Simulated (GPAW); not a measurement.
**Local fields in the dielectric function of CaS (Oldhamite)**

Aim: the dielectric function of CaS (Oldhamite), with and without local fields.

Calculated with GPAW 26.7.0; LDA and many-body steps on it, plane waves.

The database entry behind the starting cell differs from later determinations by our own check (0.1 to 0.3 % short, probably kX units), so it need not match the best structure at ambient conditions.

## (1) The starting structure

The structure is cubic, space group Fm-3m (No. 225). Conventional cell: a = 5.686 Å, b = 5.686 Å, c = 5.686 Å, α = 90.00°, β = 90.00°, γ = 90.00°. Nearest to Ca lie 6 S at 2.84 Å. Nearest to S lie 6 Ca at 2.84 Å. Farther neighbours and most contacts between anions are not listed.

As a file:

```
Ca S
1.0
     0.00000    2.84300    2.84300
     2.84300    0.00000    2.84300
     2.84300    2.84300    0.00000
Ca S
1 1
Direct
  0.00000 0.00000 0.00000
  0.50000 0.50000 0.50000
```

The cell and positions come from the Crystallography Open Database and are kept as given unless a step says otherwise.

## (2) Empty states on the mesh, 8×8×8 mesh, 61 bands

This step: GPAW 26.7.0; DFT, LDA, plane waves, PAW.

The sums over transitions need many empty states on a uniform mesh; this step solves for them.

The input, run.py:

```python
import json
import numpy as np
from gpaw.mpi import world
from gpaw import GPAW

calc = GPAW('gs.gpw').fixed_density(kpts={'size': (8, 8, 8), 'gamma': True},
    nbands=71,
    convergence={'bands': 61},
    txt='nscf.txt')
calc.write('full.gpw', mode='all')
res = {}
kpts = calc.get_ibz_k_points()
res['kpts'] = kpts
res['eigenvalues'] = [calc.get_eigenvalues(kpt=k) for k in range(len(kpts))]
res['n_electrons'] = calc.get_number_of_electrons()

if world.rank == 0:
    with open('result.json', 'w') as f:
        json.dump(res, f, default=lambda x: x.tolist())
```

On the command line:

```
$ mpirun -n 4 gpaw python run.py
```

Numbers of over 12 decimals in the logs are rounded to 6 here.

Output:

```text
Diagonalizing LCAO Hamiltonian
Converting LCAO to pw mode
convergence criteria:
- Maximum integral of absolute [eigenst]ate change: 4e-08 eV^2 / valence electron
maximum number of iterations: 100

SCF iterations
|iter     |     time |      energy | eigst |  dens |
|iter:   1|  |             | +4.01 |       |
|iter:   2|  |             | +2.70 |       |
|iter:   3|  |             | +1.27 |       |
[...]
|iter:  11|  |             | -6.65 |       |
|iter:  12|  |             | -7.12 |       |
|iter:  13|  |             | -7.54c|       |
SCF steps: 13
  __  _  _
 | _ |_)|_||  |
 |__||  | ||/\| - 26.7.0

Input parameters:
  mode=PW(ecut=450.000000),
  convergence={'bands': 61},
  gpts=array([20, 20, 20]),
  kpts=MonkhorstPack(size=(8, 8, 8), gamma=True),
  maxiter=100,
  nbands=71,
  occupations=Occupations(name='fermi-dirac', width=0.001, fixmagmom=False),
  parallel={},
  xc=XC(name='LDA')
# Writing to full.gpw (mode='all')
  [... matrices ...]

timing:  # [seconds]
  Total: 0.037  # ━━━━━━━━━━━━━━━━━━━━━━━━━━━━━━━━━━━━━━━━━━━━━━━━━━━━━━━━━━━
```

It took 13 s on 4 MPI ranks of Arm Neoverse V1, shared host; peak memory 0.74 GiB; 53 s of CPU time.

Numbers from this step:

```
gap                                                           : 2.164 eV
k of the valence top                                          : 0, 0, 0
k of the conduction bottom                                    : 0.5, 0.5, 0
least direct gap                                              : 2.991 eV
k points computed                                             : 29
lowest point of the top converged band, above the valence top : 49.41 eV
```

On this mesh the gap is 2.164 eV.

## (3) RPA response

The response function is computed on a frequency grid, with local fields up to the given cutoff.

This step: linear response, RPA, on LDA, plane waves, PAW.

The input, run.py:

```python
import json
import numpy as np
from gpaw.mpi import world
from gpaw.response.df import DielectricFunction

df = DielectricFunction('full.gpw',
    ecut=50,
    nbands=61,
    eta=0.2,
    frequencies={'type': 'nonlinear', 'domega0': 0.05, 'omega2': 10.0},
    intraband=False,
    txt='df.txt')
res = {'optical': {}, 'eels': []}
for d in 'x':
    y0, y = df.get_dielectric_function(direction=d, xc='RPA', filename=None)
    res['optical'][d] = [y0.real, y0.imag, y.real, y.imag]
res['w'] = df.get_frequencies()
for q_c in [[0.125, 0, 0], [0.25, 0, 0], [0.5, 0, 0], [0.75, 0, 0], [1.25, 0, 0]]:
    res['eels'].append(df.get_eels_spectrum(q_c=q_c, xc='RPA', filename=None))

if world.rank == 0:
    with open('result.json', 'w') as f:
        json.dump(res, f, default=lambda x: x.tolist())
```

On the command line:

```
$ mpirun -n 4 gpaw python run.py
```

Output:

```text
Using integrator: PointIntegrator
NonLinearFrequencyDescriptor(from 0.000 to 96.227 eV, 387 points)
Nonperiodic BCs:  [False False False]
Using integrator: PointIntegrator
NonLinearFrequencyDescriptor(from 0.000 to 96.227 eV, 387 points)
Nonperiodic BCs:  [False False False]

Calculating chi0 body with:
    Ground state adapter containing:
    Number of spins: 1
    Number of kpoints: 512
    Number of irreducible kpoints: 29
    Number of completely occupied states: 8
    Number of partially occupied states: 8
    Occupied states memory: 0.9765625 M / cpu

    Linear response parametrization:
    q_c: [0.0, 0.0, 0.0]
    Number of frequency points: 387
    Planewave cutoff: 50.0
    Number of bands: 61
    Number of planewaves: 27
    Broadening (eta): 0.2
    comm.size: 4
    kncomm.size: 4
    blockcomm.size: 1

    Memory estimate of potentially large arrays:
        chi0_wGG: 4.304855 M / cpu
Integrating chi0 body.

Symmetries of q_c:
    Direct symmetries (Uq -> q): 48
    Indirect symmetries (TUq -> q): 0
In total 48 allowed symmetries.

  [... matrices ...]
29 groups of equivalent kpoints. 94.3359375% reduction.

Integral kind: spectral function

Calculating chi0 optical extensions with:
    Ground state adapter containing:
    Number of spins: 1
    Number of kpoints: 512
    Number of irreducible kpoints: 29
    Number of completely occupied states: 8
    Number of partially occupied states: 8
    Occupied states memory: 0.9765625 M / cpu

    Linear response parametrization:
    Number of frequency points: 387
    Planewave cutoff: 50.0
    Number of bands: 61
    Number of planewaves: 27
    Broadening (eta): 0.2
Integrating chi0 head and wings.

Symmetries of q_c:
    Direct symmetries (Uq -> q): 48
    Indirect symmetries (TUq -> q): 0
In total 48 allowed symmetries.

  [... matrices ...]
29 groups of equivalent kpoints. 94.3359375% reduction.

Integral kind: spectral function wings

Calculating chi0 body with:
    Ground state adapter containing:
    Number of spins: 1
    Number of kpoints: 512
    Number of irreducible kpoints: 29
    Number of completely occupied states: 8
    Number of partially occupied states: 8
    Occupied states memory: 0.9765625 M / cpu

    Linear response parametrization:
    q_c: [0.125, 0.0, 0.0]
    Number of frequency points: 387
    Planewave cutoff: 50.0
    Number of bands: 61
    Number of planewaves: 37
    Broadening (eta): 0.2
    comm.size: 4
    kncomm.size: 4
    blockcomm.size: 1

    Memory estimate of potentially large arrays:
        chi0_wGG: 8.084152 M / cpu
Integrating chi0 body.

Symmetries of q_c:
    Direct symmetries (Uq -> q): 6
    Indirect symmetries (TUq -> q): 0
In total 6 allowed symmetries.

  [... matrices ...]
120 groups of equivalent kpoints. 76.5625% reduction.

Integral kind: spectral function

[... 4 further calls ...]
```

Wall time 11 s (4 MPI ranks); peak memory 1 GiB; 45 s of CPU time.

Numbers from this step:

| Property | Result |
| --- | --- |
| ε at zero frequency | 4.994 |
| the same without local fields | 5.715 |

The static value is 4.99.

RPA, broadening 0.2 eV. The ε₂ by photon energy; read off at these points:

| photon energy (eV) | xx, no local fields | xx, local fields |
| --- | --- | --- |
| 0.0 | 0 | 0 |
| 1.0 | 0.0718 | 0.0570 |
| 2.0 | 0.217 | 0.169 |
| 3.0 | 1.66 | 1.25 |
| 4.0 | 4.70 | 3.53 |
| 5.0 | 6.21 | 5.14 |
| 5.4 | 7.41 | 6.20 |
| 6.0 | 7.16 | 6.12 |
| 6.6 | 7.52 | 6.38 |
| 7.0 | 6.56 | 5.79 |
| 8.0 | 5.01 | 4.63 |
| 9.0 | 2.74 | 2.73 |
| 10.0 | 1.77 | 1.55 |
| 11.0 | 1.87 | 1.29 |
| 11.8 | 2.28 | 1.80 |
| 12.0 | 2.03 | 1.90 |
| 13.0 | 1.07 | 1.00 |
| 14.0 | 0.913 | 0.798 |
| 15.0 | 0.569 | 0.611 |
| 16.0 | 0.484 | 0.654 |
| 17.0 | 0.429 | 0.773 |
| 18.0 | 0.240 | 0.563 |
| 19.0 | 0.181 | 0.425 |
| 20.0 | 0.139 | 0.387 |
| 21.0 | 0.131 | 0.274 |
| 22.0 | 0.117 | 0.322 |
| 23.0 | 0.339 | 0.284 |
| 24.0 | 0.722 | 0.258 |
| 25.0 | 1.29 | 0.338 |
| 26.0 | 2.36 | 0.393 |
| 26.4 | 2.62 | 0.406 |
| 27.0 | 1.23 | 0.483 |
| 28.0 | 0.554 | 0.558 |
| 29.0 | 0.302 | 0.538 |
| 30.0 | 0.315 | 0.369 |
| 31.0 | 0.276 | 0.339 |
| 32.0 | 0.0955 | 0.580 |
| 33.0 | 0.109 | 0.405 |
| 34.0 | 0.0610 | 0.456 |
| 35.0 | 0.0587 | 0.348 |
| 36.0 | 0.0537 | 0.322 |
| 37.0 | 0.0504 | 0.196 |
| 38.0 | 0.0669 | 0.237 |
| 39.0 | 0.0589 | 0.258 |

The loss function, xx has structure finer than the step of the table below, so its rows give means over 1 eV, whole bins alone (the curve runs from 0 to 39.8 eV). Peaks (eV: height): 10.4: 0.777, 15.0: 1.49, 17.6: 1.28, 29.2: 0.729, 32.2: 0.741, 34.0: 0.819.

Optical limit, local fields. Table of loss function, xx by energy loss; means over each step:

energy loss (eV), loss function, xx and a bar:
```
        1       0.00 
        2       0.01 
        3       0.02 #
        4       0.06 #
        5       0.09 ##
        6       0.13 ###
        7       0.16 ####
        8       0.21 #####
        9       0.32 #######
       10       0.62 ##############
       11       0.70 ################
       12       0.56 #############
       13       0.89 #####################
       14       1.17 ###########################
       15       1.29 ##############################
       16       1.08 #########################
       17       0.93 ######################
       18       1.21 ############################
       19       1.12 ##########################
       20       0.95 ######################
       21       0.61 ##############
       22       0.53 ############
       23       0.48 ###########
       24       0.33 ########
       25       0.35 ########
       26       0.38 #########
       27       0.41 #########
       28       0.57 #############
       29       0.68 ################
       30       0.61 ##############
       31       0.44 ##########
       32       0.58 #############
       33       0.55 #############
       34       0.77 ##################
       35       0.72 #################
       36       0.66 ###############
       37       0.47 ###########
       38       0.43 ##########
       39       0.49 ###########
```

The -Im 1/eps(q) has structure finer than the step of the table below, so its rows give means over 2 eV, whole bins alone (the curve runs from 0 to 39.8 eV). Peaks (eV: height): q = 0.239 1/A 15.0: 1.28, 18.6: 1.30, 29.2: 0.686, 36.2: 0.755; q = 0.478 1/A 13.2: 1.12, 18.6: 1.25, 29.2: 0.629, 36.2: 0.780; q = 0.957 1/A 13.0: 0.744, 19.2: 1.03, 29.8: 0.568, 36.0: 0.798; q = 1.435 1/A 21.2: 0.888, 26.4: 0.756, 36.2: 0.620; q = 2.392 1/A 26.4: 0.389, 31.8: 0.440, 35.4: 0.454.

RPA, local fields; q along the first reciprocal vector. The -Im 1/eps(q) by energy loss; means over each step:

| energy loss (eV) | q = 0.239 1/A | q = 0.478 1/A | q = 0.957 1/A | q = 1.435 1/A | q = 2.392 1/A |
| --- | --- | --- | --- | --- | --- |
| 2 | 0.00542 | 0.00427 | 0.00274 | 0.00196 | 0.00120 |
| 4 | 0.0531 | 0.0388 | 0.0159 | 0.0136 | 0.0115 |
| 6 | 0.128 | 0.112 | 0.0818 | 0.0667 | 0.0525 |
| 8 | 0.218 | 0.224 | 0.193 | 0.151 | 0.0923 |
| 10 | 0.539 | 0.463 | 0.311 | 0.177 | 0.0662 |
| 12 | 0.667 | 0.677 | 0.535 | 0.264 | 0.0637 |
| 14 | 1.11 | 0.966 | 0.513 | 0.276 | 0.0871 |
| 16 | 1.01 | 0.826 | 0.480 | 0.273 | 0.103 |
| 18 | 1.15 | 1.10 | 0.825 | 0.467 | 0.111 |
| 20 | 0.937 | 1.00 | 0.956 | 0.613 | 0.185 |
| 22 | 0.552 | 0.653 | 0.907 | 0.783 | 0.242 |
| 24 | 0.391 | 0.479 | 0.708 | 0.660 | 0.268 |
| 26 | 0.407 | 0.437 | 0.552 | 0.696 | 0.345 |
| 28 | 0.529 | 0.478 | 0.442 | 0.576 | 0.328 |
| 30 | 0.574 | 0.542 | 0.515 | 0.538 | 0.393 |
| 32 | 0.465 | 0.447 | 0.456 | 0.411 | 0.400 |
| 34 | 0.591 | 0.558 | 0.558 | 0.450 | 0.346 |
| 36 | 0.682 | 0.701 | 0.719 | 0.579 | 0.431 |
| 38 | 0.454 | 0.464 | 0.467 | 0.456 | 0.416 |

## (4) ALDA response

This step: linear response, ALDA, on LDA, plane waves, PAW.

Edit run.py of step 3 so:

```diff
@@ -14,7 +14,7 @@
 for d in 'x':
-    y0, y = df.get_dielectric_function(direction=d, xc='RPA', filename=None)
+    y0, y = df.get_dielectric_function(direction=d, xc='ALDA', filename=None)
     res['optical'][d] = [y0.real, y0.imag, y.real, y.imag]
 res['w'] = df.get_frequencies()
-for q_c in [[0.125, 0, 0], [0.25, 0, 0], [0.5, 0, 0], [0.75, 0, 0], [1.25, 0, 0]]:
-    res['eels'].append(df.get_eels_spectrum(q_c=q_c, xc='RPA', filename=None))
+for q_c in [[0.5, 0, 0]]:
+    res['eels'].append(df.get_eels_spectrum(q_c=q_c, xc='ALDA', filename=None))
```

On the command line:

```
$ mpirun -n 4 gpaw python run.py
```

Output:

```text
Using integrator: PointIntegrator
NonLinearFrequencyDescriptor(from 0.000 to 96.227 eV, 387 points)
Nonperiodic BCs:  [False False False]
Using integrator: PointIntegrator
NonLinearFrequencyDescriptor(from 0.000 to 96.227 eV, 387 points)
Nonperiodic BCs:  [False False False]

Calculating chi0 body with:
    Ground state adapter containing:
    Number of spins: 1
    Number of kpoints: 512
    Number of irreducible kpoints: 29
    Number of completely occupied states: 8
    Number of partially occupied states: 8
    Occupied states memory: 0.9765625 M / cpu

    Linear response parametrization:
    q_c: [0.0, 0.0, 0.0]
    Number of frequency points: 387
    Planewave cutoff: 50.0
    Number of bands: 61
    Number of planewaves: 27
    Broadening (eta): 0.2
    comm.size: 4
    kncomm.size: 4
    blockcomm.size: 1

    Memory estimate of potentially large arrays:
        chi0_wGG: 4.304855 M / cpu
Integrating chi0 body.

Symmetries of q_c:
    Direct symmetries (Uq -> q): 48
    Indirect symmetries (TUq -> q): 0
In total 48 allowed symmetries.

  [... matrices ...]
29 groups of equivalent kpoints. 94.3359375% reduction.

Integral kind: spectral function

Calculating chi0 optical extensions with:
    Ground state adapter containing:
    Number of spins: 1
    Number of kpoints: 512
    Number of irreducible kpoints: 29
    Number of completely occupied states: 8
    Number of partially occupied states: 8
    Occupied states memory: 0.9765625 M / cpu

    Linear response parametrization:
    Number of frequency points: 387
    Planewave cutoff: 50.0
    Number of bands: 61
    Number of planewaves: 27
    Broadening (eta): 0.2
Integrating chi0 head and wings.

Symmetries of q_c:
    Direct symmetries (Uq -> q): 48
    Indirect symmetries (TUq -> q): 0
[...]
(0,0)   1.00000000  0.99997151  yes
      (1,-1)  0.00000000  0.00000000  yes
      (1,0)   0.00000000  0.00000000  yes
[...]
In total: 1.000000 of the surface norm square is covered on average
      In total: 1.000000 of the surface norm square could be covered on average

    RSHE of atom 1
      (l,m)   max weight  avg weight  included
[...]
In total: 1.000000 of the surface norm square is covered on average
      In total: 1.000000 of the surface norm square could be covered on average

  [... matrices ...]

Calculating chi0 body with:
    Ground state adapter containing:
    Number of spins: 1
    Number of kpoints: 512
    Number of irreducible kpoints: 29
    Number of completely occupied states: 8
    Number of partially occupied states: 8
    Occupied states memory: 0.9765625 M / cpu

    Linear response parametrization:
    q_c: [0.5, 0.0, 0.0]
    Number of frequency points: 387
    Planewave cutoff: 50.0
    Number of bands: 61
    Number of planewaves: 34
    Broadening (eta): 0.2
    comm.size: 4
    kncomm.size: 4
    blockcomm.size: 1

    Memory estimate of potentially large arrays:
        chi0_wGG: 6.826355 M / cpu
Integrating chi0 body.

Symmetries of q_c:
    Direct symmetries (Uq -> q): 12
    Indirect symmetries (TUq -> q): 0
In total 12 allowed symmetries.

  [... matrices ...]
65 groups of equivalent kpoints. 87.3046875% reduction.

Integral kind: spectral function

Calculating ALDA kernel
Calculating f(G)
    Calculating PAW corrections

    RSHE of atom 0
      (l,m)   max weight  avg weight  included
[...]
[... further lines of this kind ...]
      In total: 1.000000 of the surface norm square is covered on average
      In total: 1.000000 of the surface norm square could be covered on average

    RSHE of atom 1
      (l,m)   max weight  avg weight  included
[...]
(4,-2)  0.00000000  0.00000000  yes
      (4,-1)  0.00000000  0.00000000  yes
      In total: 1.000000 of the surface norm square is covered on average
      In total: 1.000000 of the surface norm square could be covered on average
```

The job ended after 5.6 s (4 MPI ranks; peak memory 1.1 GiB; 22 s of CPU time).

Numbers from this step:

| Quantity | Value |
| --- | --- |
| ε at zero frequency | 5.143 |
| the same without local fields | 5.715 |

The static value is 5.14.

## (5) RPA response, local-field cutoff (8×8×8 mesh, 61 bands, screening to 15 eV, broadening 0.2 eV)

This step: linear response, RPA, on LDA, plane waves, PAW.

Edit run.py of step 4 so:

```diff
@@ -6,3 +6,3 @@
 df = DielectricFunction('full.gpw',
-    ecut=50,
+    ecut=15,
     nbands=61,
@@ -14,3 +14,3 @@
 for d in 'x':
-    y0, y = df.get_dielectric_function(direction=d, xc='ALDA', filename=None)
+    y0, y = df.get_dielectric_function(direction=d, xc='RPA', filename=None)
     res['optical'][d] = [y0.real, y0.imag, y.real, y.imag]
@@ -18,3 +18,3 @@
 for q_c in [[0.5, 0, 0]]:
-    res['eels'].append(df.get_eels_spectrum(q_c=q_c, xc='ALDA', filename=None))
+    res['eels'].append(df.get_eels_spectrum(q_c=q_c, xc='RPA', filename=None))
```

On the command line:

```
$ mpirun -n 4 gpaw python run.py
```

Output:

```text
Using integrator: PointIntegrator
NonLinearFrequencyDescriptor(from 0.000 to 96.227 eV, 387 points)
Nonperiodic BCs:  [False False False]
Using integrator: PointIntegrator
NonLinearFrequencyDescriptor(from 0.000 to 96.227 eV, 387 points)
Nonperiodic BCs:  [False False False]

Calculating chi0 body with:
    Ground state adapter containing:
    Number of spins: 1
    Number of kpoints: 512
    Number of irreducible kpoints: 29
    Number of completely occupied states: 8
    Number of partially occupied states: 8
    Occupied states memory: 0.9765625 M / cpu

    Linear response parametrization:
    q_c: [0.0, 0.0, 0.0]
    Number of frequency points: 387
    Planewave cutoff: 15.0
    Number of bands: 61
    Number of planewaves: 9
    Broadening (eta): 0.2
    comm.size: 4
    kncomm.size: 4
    blockcomm.size: 1

    Memory estimate of potentially large arrays:
        chi0_wGG: 0.478317 M / cpu
Integrating chi0 body.

Symmetries of q_c:
    Direct symmetries (Uq -> q): 48
    Indirect symmetries (TUq -> q): 0
In total 48 allowed symmetries.

  [... matrices ...]
29 groups of equivalent kpoints. 94.3359375% reduction.

Integral kind: spectral function

Calculating chi0 optical extensions with:
    Ground state adapter containing:
    Number of spins: 1
    Number of kpoints: 512
    Number of irreducible kpoints: 29
    Number of completely occupied states: 8
    Number of partially occupied states: 8
    Occupied states memory: 0.9765625 M / cpu

    Linear response parametrization:
    Number of frequency points: 387
    Planewave cutoff: 15.0
    Number of bands: 61
    Number of planewaves: 9
    Broadening (eta): 0.2
Integrating chi0 head and wings.

Symmetries of q_c:
    Direct symmetries (Uq -> q): 48
    Indirect symmetries (TUq -> q): 0
In total 48 allowed symmetries.

  [... matrices ...]
29 groups of equivalent kpoints. 94.3359375% reduction.

Integral kind: spectral function wings

Calculating chi0 body with:
    Ground state adapter containing:
    Number of spins: 1
    Number of kpoints: 512
    Number of irreducible kpoints: 29
    Number of completely occupied states: 8
    Number of partially occupied states: 8
    Occupied states memory: 0.9765625 M / cpu

    Linear response parametrization:
    q_c: [0.5, 0.0, 0.0]
    Number of frequency points: 387
    Planewave cutoff: 15.0
    Number of bands: 61
    Number of planewaves: 8
    Broadening (eta): 0.2
    comm.size: 4
    kncomm.size: 4
    blockcomm.size: 1

    Memory estimate of potentially large arrays:
        chi0_wGG: 0.3779296875 M / cpu
Integrating chi0 body.

Symmetries of q_c:
    Direct symmetries (Uq -> q): 12
    Indirect symmetries (TUq -> q): 0
In total 12 allowed symmetries.

  [... matrices ...]
65 groups of equivalent kpoints. 87.3046875% reduction.

Integral kind: spectral function
```

Wall time 4.8 s (4 MPI ranks); peak memory 0.97 GiB.

This step gave:

* ε at zero frequency: 5.356
* the same without local fields: 5.715

The static value is 5.36.

The ε₂ has structure finer than the step of the table below, so its rows give means over 1 eV, whole bins alone (the curve runs from 0 to 39.8 eV). Peaks (eV: height): xx, no local fields 6.6: 7.52, 26.4: 2.62; xx, local fields 6.6: 6.45, 12.0: 2.61.

RPA, broadening 0.2 eV. Table of ε₂ by photon energy; means over each step:

| photon energy (eV) | xx, no local fields | xx, local fields |
| --- | --- | --- |
| 1 | 0.0747 | 0.0654 |
| 2 | 0.243 | 0.213 |
| 3 | 1.68 | 1.45 |
| 4 | 4.72 | 4.05 |
| 5 | 6.52 | 5.65 |
| 6 | 6.94 | 5.97 |
| 7 | 6.71 | 5.99 |
| 8 | 5.03 | 4.81 |
| 9 | 2.74 | 2.81 |
| 10 | 1.78 | 1.71 |
| 11 | 1.95 | 1.89 |
| 12 | 1.92 | 2.34 |
| 13 | 1.09 | 1.45 |
| 14 | 0.879 | 1.22 |
| 15 | 0.637 | 0.953 |
| 16 | 0.518 | 0.919 |
| 17 | 0.410 | 1.09 |
| 18 | 0.240 | 0.751 |
| 19 | 0.184 | 0.612 |
| 20 | 0.139 | 0.541 |
| 21 | 0.124 | 0.551 |
| 22 | 0.131 | 0.528 |
| 23 | 0.328 | 0.353 |
| 24 | 0.693 | 0.461 |
| 25 | 1.26 | 0.502 |
| 26 | 2.31 | 0.503 |
| 27 | 1.40 | 0.490 |
| 28 | 0.548 | 0.436 |
| 29 | 0.336 | 0.388 |
| 30 | 0.330 | 0.327 |
| 31 | 0.274 | 0.361 |
| 32 | 0.118 | 0.365 |
| 33 | 0.103 | 0.315 |
| 34 | 0.0627 | 0.211 |
| 35 | 0.0599 | 0.153 |
| 36 | 0.0531 | 0.112 |
| 37 | 0.0522 | 0.0910 |
| 38 | 0.0670 | 0.114 |
| 39 | 0.0601 | 0.107 |

(Part 1 of 2 ends here.)

[Paths, hosts, dates, memory and timing lines, banners, echoed tables and standing remarks are left out of the program output.]

[Logs are printed without paths, hosts, clocks, repeated set-up lines and the standing remarks that a program may print on its own settings, such as how far it seeks lower states.]

[Runs of the session that timed out or met a known fault of the program may be left out.]

[Hosts, paths, dates, database ids (printed as entryN), source tags and the programs' standing remarks are cut or masked in the printed files.]
